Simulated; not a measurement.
**The complex V_N-V_Al in AlN (F-43m) at charge −2**

How does the lattice of AlN (F-43m) respond to V_N-V_Al at charge −2, and which states lie at the filling edge? The model is a cell of 54 host atoms with 1 N and 1 Al taken out.

Program: an electronic-structure code. Level of theory: plane-wave PAW DFT, r2SCAN; relaxation and single points of a defect supercell at fixed charge in a uniform background. Results are calculated unless marked as measured.

### Step 1. The starting structure

The cell holds 52 atoms: 26 Al and 26 N. Its edges and angles: a = 9.270 Å, b = 9.270 Å, c = 9.270 Å, α = 60.0°, β = 60.0°, γ = 60.0°. It derives from AlN (space group F-43m). Nearest the centre at fractional (0.375, 0.375, 0.542): N12 at 2.38 Å, N24 at 2.38 Å, Al31 at 2.38 Å, Al43 at 2.38 Å, Al27 at 2.38 Å, N28 at 2.38 Å, N10 at 3.23 Å, N16 at 3.23 Å. The cell carries charge −2.

Structure file:

```xyz
52
Lattice="0.0000 6.5546 6.5546 6.5546 0.0000 6.5546 6.5546 6.5546 0.0000" Properties=species:S:1:pos:R:3 pbc="T T T"
Al    0.0000    0.0000    0.0000
N     1.0924    1.0924    1.0924
Al    2.1849    2.1849    0.0000
N     3.2773    3.2773    1.0924
Al    4.3698    4.3698    0.0000
N     5.4622    5.4622    1.0924
Al    2.1849    0.0000    2.1849
N     3.2773    1.0924    3.2773
Al    4.3698    2.1849    2.1849
N     5.4622    3.2773    3.2773
Al    6.5546    4.3698    2.1849
N     7.6471    5.4622    3.2773
Al    4.3698    0.0000    4.3698
N     5.4622    1.0924    5.4622
Al    6.5546    2.1849    4.3698
N     7.6471    3.2773    5.4622
Al    8.7395    4.3698    4.3698
N     9.8320    5.4622    5.4622
Al    0.0000    2.1849    2.1849
N     1.0924    3.2773    3.2773
Al    2.1849    4.3698    2.1849
N     3.2773    5.4622    3.2773
Al    4.3698    6.5546    2.1849
N     5.4622    7.6471    3.2773
Al    2.1849    2.1849    4.3698
N     3.2773    3.2773    5.4622
Al    4.3698    4.3698    4.3698
N     7.6471    7.6471    5.4622
Al    4.3698    2.1849    6.5546
N     5.4622    3.2773    7.6471
Al    6.5546    4.3698    6.5546
N     7.6471    5.4622    7.6471
Al    8.7395    6.5546    6.5546
N     9.8320    7.6471    7.6471
Al    0.0000    4.3698    4.3698
N     1.0924    5.4622    5.4622
Al    2.1849    6.5546    4.3698
N     3.2773    7.6471    5.4622
Al    4.3698    8.7395    4.3698
N     5.4622    9.8320    5.4622
Al    2.1849    4.3698    6.5546
N     3.2773    5.4622    7.6471
Al    4.3698    6.5546    6.5546
N     5.4622    7.6471    7.6471
Al    6.5546    8.7395    6.5546
N     7.6471    9.8320    7.6471
Al    4.3698    4.3698    8.7395
N     5.4622    5.4622    9.8320
Al    6.5546    6.5546    8.7395
N     7.6471    7.6471    9.8320
Al    8.7395    8.7395    8.7395
N     9.8320    9.8320    9.8320
```

Known beforehand: the electronic dielectric constant, 4.64, and the static one, 8.52, computed on the host (DFPT, PBEsol, on the r2SCAN cell), and a cell off the functional's own equilibrium shifts the ionic part.

The cell's shortest repeat is 9.3 Å.

The run is spin-polarised, with the moment locked to 2 μB.

### Step 2. Relaxing the atoms, r2SCAN

Each atom starts 0.05 Å or so off its site in a random direction: a symmetric start keeps its symmetry, and would miss off-centre moves and Jahn–Teller distortions. Forces are taken at one point at (¼, ¼, ¼). The cell holds 2 electrons more than the neutral one, with a uniform background that keeps it neutral on the whole. The moment is locked at 2 μB to get this spin state; other moments, where tried, are runs of their own.

File qm2_M2.relax/input.yaml:

```yaml
crystal:
  lattice:
    - [0.0, 6.55463774, 6.55463774]
    - [6.55463774, 0.0, 6.55463774]
    - [6.55463774, 6.55463774, 0.0]
  atoms:
    - { symbol: Al, position: [0.0, 0.0, 0.0] }
    - { symbol: "N", position: [0.08333333, 0.08333333, 0.08333333] }
    - { symbol: Al, position: [0.0, 0.0, 0.33333333] }
    - { symbol: "N", position: [0.08333333, 0.08333333, 0.41666667] }
    - { symbol: Al, position: [0.0, 0.0, 0.66666667] }
    - { symbol: "N", position: [0.08333333, 0.08333333, 0.75] }
    - { symbol: Al, position: [0.0, 0.33333333, 0.0] }
    - { symbol: "N", position: [0.08333333, 0.41666667, 0.08333333] }
    - { symbol: Al, position: [0.0, 0.33333333, 0.33333333] }
    - { symbol: "N", position: [0.08333333, 0.41666667, 0.41666667] }
    - { symbol: Al, position: [0.0, 0.33333333, 0.66666667] }
    - { symbol: "N", position: [0.08333333, 0.41666667, 0.75] }
    - { symbol: Al, position: [0.0, 0.66666667, 0.0] }
    - { symbol: "N", position: [0.08333333, 0.75, 0.08333333] }
    - { symbol: Al, position: [0.0, 0.66666667, 0.33333333] }
    - { symbol: "N", position: [0.08333333, 0.75, 0.41666667] }
    - { symbol: Al, position: [0.0, 0.66666667, 0.66666667] }
    - { symbol: "N", position: [0.08333333, 0.75, 0.75] }
    - { symbol: Al, position: [0.33333333, 0.0, 0.0] }
    - { symbol: "N", position: [0.41666667, 0.08333333, 0.08333333] }
    - { symbol: Al, position: [0.33333333, 0.0, 0.33333333] }
    - { symbol: "N", position: [0.41666667, 0.08333333, 0.41666667] }
    - { symbol: Al, position: [0.33333333, 0.0, 0.66666667] }
    - { symbol: "N", position: [0.41666667, 0.08333333, 0.75] }
    - { symbol: Al, position: [0.33333333, 0.33333333, 0.0] }
    - { symbol: "N", position: [0.41666667, 0.41666667, 0.08333333] }
    - { symbol: Al, position: [0.33333333, 0.33333333, 0.33333333] }
    - { symbol: "N", position: [0.41666667, 0.41666667, 0.75] }
    - { symbol: Al, position: [0.33333333, 0.66666667, 0.0] }
    - { symbol: "N", position: [0.41666667, 0.75, 0.08333333] }
    - { symbol: Al, position: [0.33333333, 0.66666667, 0.33333333] }
    - { symbol: "N", position: [0.41666667, 0.75, 0.41666667] }
    - { symbol: Al, position: [0.33333333, 0.66666667, 0.66666667] }
    - { symbol: "N", position: [0.41666667, 0.75, 0.75] }
    - { symbol: Al, position: [0.66666667, 0.0, 0.0] }
    - { symbol: "N", position: [0.75, 0.08333333, 0.08333333] }
    - { symbol: Al, position: [0.66666667, 0.0, 0.33333333] }
    - { symbol: "N", position: [0.75, 0.08333333, 0.41666667] }
    - { symbol: Al, position: [0.66666667, 0.0, 0.66666667] }
    - { symbol: "N", position: [0.75, 0.08333333, 0.75] }
    - { symbol: Al, position: [0.66666667, 0.33333333, 0.0] }
    - { symbol: "N", position: [0.75, 0.41666667, 0.08333333] }
    - { symbol: Al, position: [0.66666667, 0.33333333, 0.33333333] }
    - { symbol: "N", position: [0.75, 0.41666667, 0.41666667] }
    - { symbol: Al, position: [0.66666667, 0.33333333, 0.66666667] }
    - { symbol: "N", position: [0.75, 0.41666667, 0.75] }
    - { symbol: Al, position: [0.66666667, 0.66666667, 0.0] }
    - { symbol: "N", position: [0.75, 0.75, 0.08333333] }
    - { symbol: Al, position: [0.66666667, 0.66666667, 0.33333333] }
    - { symbol: "N", position: [0.75, 0.75, 0.41666667] }
    - { symbol: Al, position: [0.66666667, 0.66666667, 0.66666667] }
    - { symbol: "N", position: [0.75, 0.75, 0.75] }
  host:
    repeats: [3, 3, 3]
    atoms:
      - { symbol: Al, position: [0.0, 0.0, 0.0] }
      - { symbol: "N", position: [0.25, 0.25, 0.25] }
total_charge: -2
basis:
  ecutwfc: 500
  xc_grid: 2
hamiltonian:
  xc: r2scan
kpoints:
  mp_grid: { grid: [1, 1, 1], shift: [0.25, 0.25, 0.25] }
magnetization:
  spin_polarized: true
  initial_magnetization: 2
  spin_locking: { lock_magnetization: hard }
scf:
  occupations: { method: fixed }
  max_iter: 60
output:
  forces: true
  charged_corrections:
    epsilon: 4.64
    static_epsilon: 8.52
    defect_position: [0.375, 0.375, 0.541667]
relax:
  f_tol: 0.02
  max_steps: 80
  random_displacement: { amplitude: 0.05, seed: 3562 }
checkpoint:
  write: "../qm2_M2.relax.run"
  compress: false
  write_wavefunctions: true
  write_every: 100000
```

Command:

```
$ dft run input.yaml --threads 4 --pin off --max-ram 7536MiB --backend cpu --events-out ev --progress --plain --runs-dir out
```

Numbers of over 12 decimals in the logs are rounded to 6 here.

The program printed:

```text
[... repeated set-up lines and file paths are left out, and long positions are rounded to six places ...]
Warning: This run holds its total moment fixed (magnetization.spin_locking.lock_magnetization: hard) and mixes its density by anderson or broyden (scf.mixing.algorithm, typed or taken by auto). [...]
Engine: dft, aarch64-unknown-linux-gnu
Pseudopotentials: kind: paw
Pseudopotential: Al, paw, valence charge 3, recommended cutoff 500 eV (meta_gga), Al.paw
Pseudopotential: N, paw, valence charge 5, recommended cutoff 500 eV (meta_gga), N.paw
Functional definition: r2SCAN
  parameter k0 = 0.174
  parameter k1 = 0.065
  parameter a1 = 4.9479
  exchange = r2scan_x(k0 = k0, k1 = k1, a1 = a1)
  correlation = r2scan_c
Crystal: 52 atoms, lattice volume = 563.217 Å³
Basis set: ecut = 500 eV, 14331 PW (Γ), exchange–correlation on 144×144×144 points (8 copies of the dense FFT grid, shifted against one another)
Bands: 158, of which v1, the nominal top of the filled ones, is band 105 counted from 1 (104 counted from 0)
Symmetry: 1 space group operations
k-points: 1
Non-local potential: Al, projectors of the file, l = 0: 2, l = 1: 2, l = 2: 1
Non-local potential: N, projectors of the file, l = 0: 2, l = 1: 2, l = 2: 1
PAW form: soft (Blöchl's): semilocal exchange-correlation on the pseudo side does not see the compensation charge
PAW frozen core: Al, regenerated for the run's functional (the file was generated under x = pbe(κ = 0.804, μ = 0.219515), c = pbe(β = 0.066725))
PAW frozen core: N, regenerated for the run's functional (the file was generated under x = pbe(κ = 0.804, μ = 0.219515), c = pbe(β = 0.066725))
PAW one-centre angular grid: Al, 302 points (default); XC on 160 Gauss nodes
PAW one-centre angular grid: N, 302 points (default); XC on 160 Gauss nodes
Initial density: superposition of atomic densities (chi_scale 0.1, normalization cell, long waves kept (reshape's long-wave potential 0.14 eV rms))
Starting moments: Σ|m| = 2 μB on 52 of 52 sites
Initial wavefunctions: pseudopotential atomic-orbital guess
Functional: x = r2scan, c = r2scan; τ floored in thin density (d = 2e-4 eV/Å³)
SCF iter   1: F=—  HF=-24129.357205 eV  |F-HF|=—  |Δ(HF+E_count)|=         —  Δρ=6.22e-2 (↑6.05e-2 ↓6.22e-2)  dr2=1.09e2  dr2_τ=3.47e0  dr2_m=1.13e-1  M=2.000 μB ∫|m|=2.003 μB  β_m=1.20  ethr=3.10e-3  ⟨swp⟩=5.0  Hψ=1040  notcnv=0  defer=100
preconditioner: auto → Resta (q_TF=auto, 2.315 Å⁻¹)  ε∞=3.3  [insulator: Δε(μ)=0.347 eV  Ē_g=14.915 eV  n_scr=112 (ndim 8)  ℏωp=22.7 eV  f_vac=0.000  ε∞_Penn≈3.3]
spin=Collinear: Resta preconditioning applied to the charge; magnetization (m = ρ↑ − ρ↓) channel mixes plain (no charge-response kernel on spin).
SCF iter   2: F=—  HF=-24110.480452 eV  |F-HF|=—  |Δ(HF+E_count)|=    1.89e1  Δρ=3.24e-2 (↑3.24e-2 ↓3.20e-2)  dr2=2.92e1  dr2_τ=2.72e-1  dr2_m=9.92e-3  M=2.000 μB ∫|m|=2.095 μB  β_m=1.20  ethr=3.10e-3  ⟨swp⟩=3.0  Hψ=559  notcnv=0  defer=99  κ⁻¹=1.0e0(r=1)
SCF iter   3: F=—  HF=-24107.841679 eV  |F-HF|=—  |Δ(HF+E_count)|=    2.64e0  Δρ=2.04e-2 (↑1.71e-2 ↓2.04e-2)  dr2=5.72e0  dr2_τ=5.89e-2  dr2_m=1.35e-1  M=2.000 μB ∫|m|=2.186 μB  β_m=1.20  ethr=3.10e-3  ⟨swp⟩=3.0  Hψ=499  notcnv=0  defer=100  κ⁻¹=7.6e-2(r=2)
SCF iter   4: F=—  HF=-24108.512656 eV  |F-HF|=—  |Δ(HF+E_count)|=   6.71e-1  Δρ=1.41e-2 (↑1.29e-2 ↓1.41e-2)  dr2=3.20e0  dr2_τ=2.80e-2  dr2_m=1.51e-2  M=2.000 μB ∫|m|=2.223 μB  β_m=1.20  ethr=2.72e-3  ⟨swp⟩=2.0  Hψ=423  notcnv=0  defer=100  κ⁻¹=1.1e-2(r=3)
SCF iter   5: F=—  HF=-24108.479885 eV  |F-HF|=—  |Δ(HF+E_count)|=   3.28e-2  Δρ=5.55e-3 (↑5.01e-3 ↓5.55e-3)  dr2=3.70e-1  dr2_τ=1.00e-2  dr2_m=2.91e-2  M=2.000 μB ∫|m|=2.329 μB  β_m=1.20  ethr=1.53e-3  ⟨swp⟩=2.5  Hψ=503  notcnv=0  defer=98  κ⁻¹=2.7e-3(r=4)
SCF iter   6: F=—  HF=-24108.662013 eV  |F-HF|=—  |Δ(HF+E_count)|=   1.82e-1  Δρ=1.37e-2 (↑2.79e-3 ↓1.37e-2)  dr2=1.90e0  dr2_τ=2.55e-2  dr2_m=2.23e-1  M=2.000 μB ∫|m|=2.300 μB  β_m=1.20  ethr=1.76e-4  ⟨swp⟩=3.0  Hψ=406  notcnv=0  defer=102  κ⁻¹=2.4e-3(r=5)
SCF iter   7: F=—  HF=-24108.654166 eV  |F-HF|=—  |Δ(HF+E_count)|=   7.85e-3  Δρ=1.30e-2 (↑2.80e-3 ↓1.30e-2)  dr2=1.68e0  dr2_τ=2.33e-2  dr2_m=2.00e-1  M=2.000 μB ∫|m|=2.287 μB  β_m=1.20  ethr=1.76e-4  ⟨swp⟩=1.0  Hψ=332  notcnv=0  defer=100  κ⁻¹=9.4e-5(r=6)
SCF iter   8: F=—  HF=-24108.653688 eV  |F-HF|=—  |Δ(HF+E_count)|=   4.78e-4  Δρ=1.20e-2 (↑2.68e-3 ↓1.20e-2)  dr2=1.43e0  dr2_τ=2.02e-2  dr2_m=1.71e-1  M=2.000 μB ∫|m|=2.275 μB  β_m=1.20  ethr=1.76e-4  ⟨swp⟩=2.0  Hψ=222  notcnv=0  defer=96  κ⁻¹=2.9e-5(r=7)
SCF iter   9: F=—  HF=-24108.699506 eV  |F-HF|=—  |Δ(HF+E_count)|=   4.58e-2  Δρ=2.34e-2 (↑1.93e-3 ↓2.34e-2)  dr2=5.37e0  dr2_τ=8.16e-2  dr2_m=7.01e-1  M=2.000 μB ∫|m|=2.409 μB  β_m=1.20  ethr=1.76e-4  ⟨swp⟩=3.0  Hψ=411  notcnv=0  defer=102  κ⁻¹=3.2e-6(r=8)
SCF iter  10: F=—  HF=-24108.713063 eV  |F-HF|=—  |Δ(HF+E_count)|=   1.36e-2  Δρ=2.50e-2 (↑1.77e-3 ↓2.50e-2)  dr2=6.10e0  dr2_τ=9.31e-2  dr2_m=8.02e-1  M=2.000 μB ∫|m|=2.431 μB  β_m=1.20  ethr=1.76e-4  ⟨swp⟩=2.0  Hψ=499  notcnv=0  defer=102  κ⁻¹=6.9e-6(r=8)
[...]
relax step  10: F+E_penalty+E_count = -24111.39049201 eV  Δ(F+E_penalty+E_count) = -1.157e-3 eV  max|allowed force component| = 3.362e-2 eV/Å  Δτ_max = 0.0041 Å  (9 SCF iters, accepted)
[...]
relax step  11: F+E_penalty+E_count = -24111.39157268 eV  Δ(F+E_penalty+E_count) = -1.081e-3 eV  max|allowed force component| = 1.343e-2 eV/Å  Δτ_max = 0.0101 Å  (10 SCF iters, accepted)
NSCF: frozen V_eff on 1 k-points
the band table was solved once a step of the walk had ended and its energy, with any forces and stress, was formed, with the checks that follow a solve (1889 applications of the Hamiltonian). They found nothing against the state; [...]
iter 1 solved again at ethr=2.03e-11 eV; its pass at ethr=3.10e-3 eV (dr2=4.26e-8 eV) is discarded
SCF iter   1: F=—  HF=-24111.391573 eV  |F-HF|=—  |Δ(HF+E_count)|=         —  Δρ=1.75e-6 (↑1.53e-6 ↓1.75e-6)  dr2=4.25e-8  dr2_τ=5.11e-10  dr2_m=9.17e-10  M=2.000 μB ∫|m|=2.266 μB  β_m=1.20  ethr=2.03e-11  ⟨swp⟩=1.0  Hψ=880  notcnv=0
SCF iter   2: F=-24111.391573 eV  HF=-24111.391573 eV  |F-HF|=2.18e-8  |Δ(HF+E_count)|=   2.22e-8  Δρ=1.30e-6 (↑1.17e-6 ↓1.30e-6)  dr2=2.65e-8  dr2_τ=2.45e-10  dr2_m=2.64e-10  M=2.000 μB ∫|m|=2.266 μB  ethr=2.03e-11  ⟨swp⟩=3.0  Hψ=697  notcnv=0
SCF 12 converged in 2 iterations: F = -24111.391573 eV  dr2 = 2.65e-8
NSCF: frozen V_eff on 1 k-points
the band table was solved once a step of the walk had ended and its energy, with any forces and stress, was formed, with the checks that follow a solve (1286 applications of the Hamiltonian). They found nothing against the state; [...]
SCF converged after 2 iterations
Stability not checked: this state was not tested for a lower state beside it, because the mixer in use, unlike msr1, does not test its closes by its own steps (another_mixer; see scf.mixing.algorithm and scf.lower_state_search)
Magnetization: 2.0000 μB (106.0000 up, 104.0000 down)
Absolute magnetization: 2.2760 μB (∫|ρ↑−ρ↓|, with the PAW one-centre terms)
Spin contamination: 0.0203 ħ² per cell (⟨S²⟩ above its minimum at these occupations)
Per-site moments (μB) at R_I (Å): [(0.000655729, 0.779198), (-0.00124153, 0.777814), (0.000593995, 0.777935), [... 49 left out ...]
Free energy (F): -24111.391573 eV
Harris-Foulkes:  -24111.391573 eV  (|F-HF|=2.18e-8)
Internal energy: -24111.391573 eV  (E = F + TS)
E sigma→0 (E₀):  -24111.391573 eV
Fermi energy:    8.939523 (↑ 9.885936, ↓ 7.704006) eV
--- Per-component energies (eV) ---
  E_band       = 229.932213
  E_kinetic    = 4197.424235
  E_local      = -6261.565611  (includes V_loc(G=0)·N_el)
  E_nonlocal   = 1417.366014
  E_hartree    = 2219.691226
  E_xc         = -2582.942179
  E_vxc        = -3116.267771  (∫ρ·V_xc dr)
  E_paw        = -15666.356558  (= ΣΔE_a)
  E_vpaw       = -613.987672  (= ΣTr[D̂ρ^β])
  E_aug_tail   = 0.000435  (compensation charges beyond the density's cutoff)
  E_vtau       = 167.580505  (kinetic-family band-sum trace: ∫τ·v_τ [+ j·A + Jᵃ·Aᵃ] dr)
  E_ewald      = -7432.677646
  E_core_change = -2.331488  (= ΣΔE_core)
  E_smearing   = -0.000000  (= −TS)
  E_closure    = 0.000000  (closes the sum)
  E_deformation_potential = -33.122371  (in the stress; not in F)
  Σ components = -24111.391573   (vs F -24111.391573, Δ=0.00e0)
--- Forces (eV/Å), atoms counted from 1 ---
  atom   1  Al    -0.00094546    -0.00355285    -0.00088553
  atom   2  N      0.00043287     0.00253960    -0.00121832
  [... 7 atoms left out ...]
  atom  10  N     -0.00173671    -0.00444906    -0.00399860
  atom  11  Al     0.00849270     0.00372342     0.00641341
  atom  12  N     -0.00009185     0.00120324     0.00160209
  [... 9 atoms left out ...]
  atom  22  N     -0.00191114     0.00012054    -0.00071243
  atom  23  Al    -0.00164465    -0.01413331    -0.00513890
  atom  24  N     -0.00252388     0.00078653     0.00028819
  [... 2 atoms left out ...]
  atom  27  Al     0.00231183     0.00041386     0.00686298
  atom  28  N     -0.00200014    -0.00155776    -0.00087110
  [... 2 atoms left out ...]
  atom  31  Al    -0.00082839     0.00074489    -0.00726410
  [... 11 atoms left out ...]
  atom  43  Al    -0.00309022    -0.00521879    -0.00184042
  [... 9 atoms left out ...]
  max |Σ_I F_I| component: 3.85e-2 eV/Å
--- Charged-cell corrections in eV (Makov–Payne, q = -2.000 e, ε = 8.520) ---
  F (periodic)     = -24111.391573  (uncorrected; the corrections below are reported, never added to it)
  E_corr1          = +1.182197  (monopole, q²α_M/2εL)
  F Makov-Payne    = -24110.209376  (F + E_corr1; no measured alignment; for a localised charge, not one spread in a band: unchecked)
  no potential alignment in this run, which stands beside a crystal: run the host's input off dft write-host-input, and read the two finished runs by dft place-levels (neither reads a slab, a wire or a sheet, whose cell leaves a vacuum)
--- Band table (eV) ---
  k-point 0 ↑: bands = ["-9.4161", "-8.6942", "-8.3301", "-8.3026", [... 150 left out ...] "17.5164", "17.9036", "17.9263", "18.0550"]
  k-point 0 ↓: bands = ["-9.3734", "-8.6429", "-8.2783", "-8.2662", [... 150 left out ...] "17.5791", "17.9680", "17.9879", "18.1100"]
--- Relaxed structure (11 steps of the walk, 10 accepted, 0 SCFs on fresh bases) ---
  F+E_penalty+E_count = -24111.39157268 eV   max|allowed force component| = 1.343e-2 eV/Å
  atoms:
    - { symbol: Al, position: [-0.000461, -0.000608, -0.000515] }
    - { symbol: N, position: [0.082220, 0.082018, 0.084703] }
    [... 7 atoms left out ...]
    - { symbol: N, position: [0.085170, 0.415197, 0.416123] }
    - { symbol: Al, position: [0.000241, 0.331757, 0.665194] }
    - { symbol: N, position: [0.054884, 0.425577, 0.759241] }
    [... 9 atoms left out ...]
    - { symbol: N, position: [0.415378, 0.084749, 0.415889] }
    - { symbol: Al, position: [0.333578, 0.000782, 0.666114] }
    - { symbol: N, position: [0.423080, 0.060747, 0.756912] }
    [... 2 atoms left out ...]
    - { symbol: Al, position: [0.337531, 0.336666, 0.332573] }
    - { symbol: N, position: [0.423334, 0.424721, 0.754829] }
    [... 2 atoms left out ...]
    - { symbol: Al, position: [0.353213, 0.650168, 0.331247] }
    [... 11 atoms left out ...]
    - { symbol: Al, position: [0.649528, 0.352668, 0.332077] }
    [... 9 atoms left out ...]
```

It took 4.1 min on 4 threads of Arm Neoverse V1, shared host; peak memory 1.8 GiB; 16 min of CPU time.

Relaxation path:

```tsv
step	energy less that of the first step (eV)	largest force component (eV/Å)
1	0.0000	2.3893
2	-1.9989	1.1508
3	-2.3064	1.4826
4	-2.6428	0.2580
5	-2.6845	0.3062
6	-1.4210	2.6795
7	-2.7157	0.1887
8	-2.7193	0.1810
9	-2.7278	0.0510
10	-2.7289	0.0336
11	-2.7300	0.0134
```

Relaxation step 6 was tried and not accepted.

The atoms that moved most (Å, from the sites as typed, ahead of the random displacement, the mean shift of all atoms taken out):

```tsv
atom	dx	dy	dz	length
N12	0.120	-0.123	-0.123	0.212
Al31	-0.120	0.120	0.027	0.172
N24	-0.101	0.091	-0.101	0.169
Al43	0.120	-0.117	0.019	0.169
N28	0.086	0.079	0.101	0.154
Al49	-0.028	-0.027	-0.056	0.068
Al25	-0.042	-0.039	0.026	0.063
Al27	0.018	0.026	0.054	0.063
```

The largest force component ends at 0.0134 eV/Å, within the tolerance of 0.02 eV/Å. The energy fell by 2.73 eV, counted from the randomly displaced start.

Neighbours of the ideal centre at the end:

```tsv
atom	distance (Å)
Al43	2.286
Al31	2.292
Al27	2.343
N28	2.514
N24	2.539
N12	2.581
N16	3.188
Al39	3.191
N38	3.191
Al45	3.197
Al33	3.208
Al17	3.215
Al23	3.225
N10	3.225
N22	3.230
Al11	3.240
```

[end of part 1 of 2]

[Logs are printed without paths, hosts, clocks, repeated set-up lines and the standing remarks that a program may print on its own settings, such as how far it seeks lower states.]

[Hosts, paths, dates, database ids (printed as entryN), source tags and the programs' standing remarks are cut or masked in the printed files.]

[A defect's name tells the site on which it was built; relaxed atoms can leave that site.]

[For some hosts the program warned that the k-mesh of the response run may be too coarse for force constants and the static dielectric constant; such warnings are not shown here.]
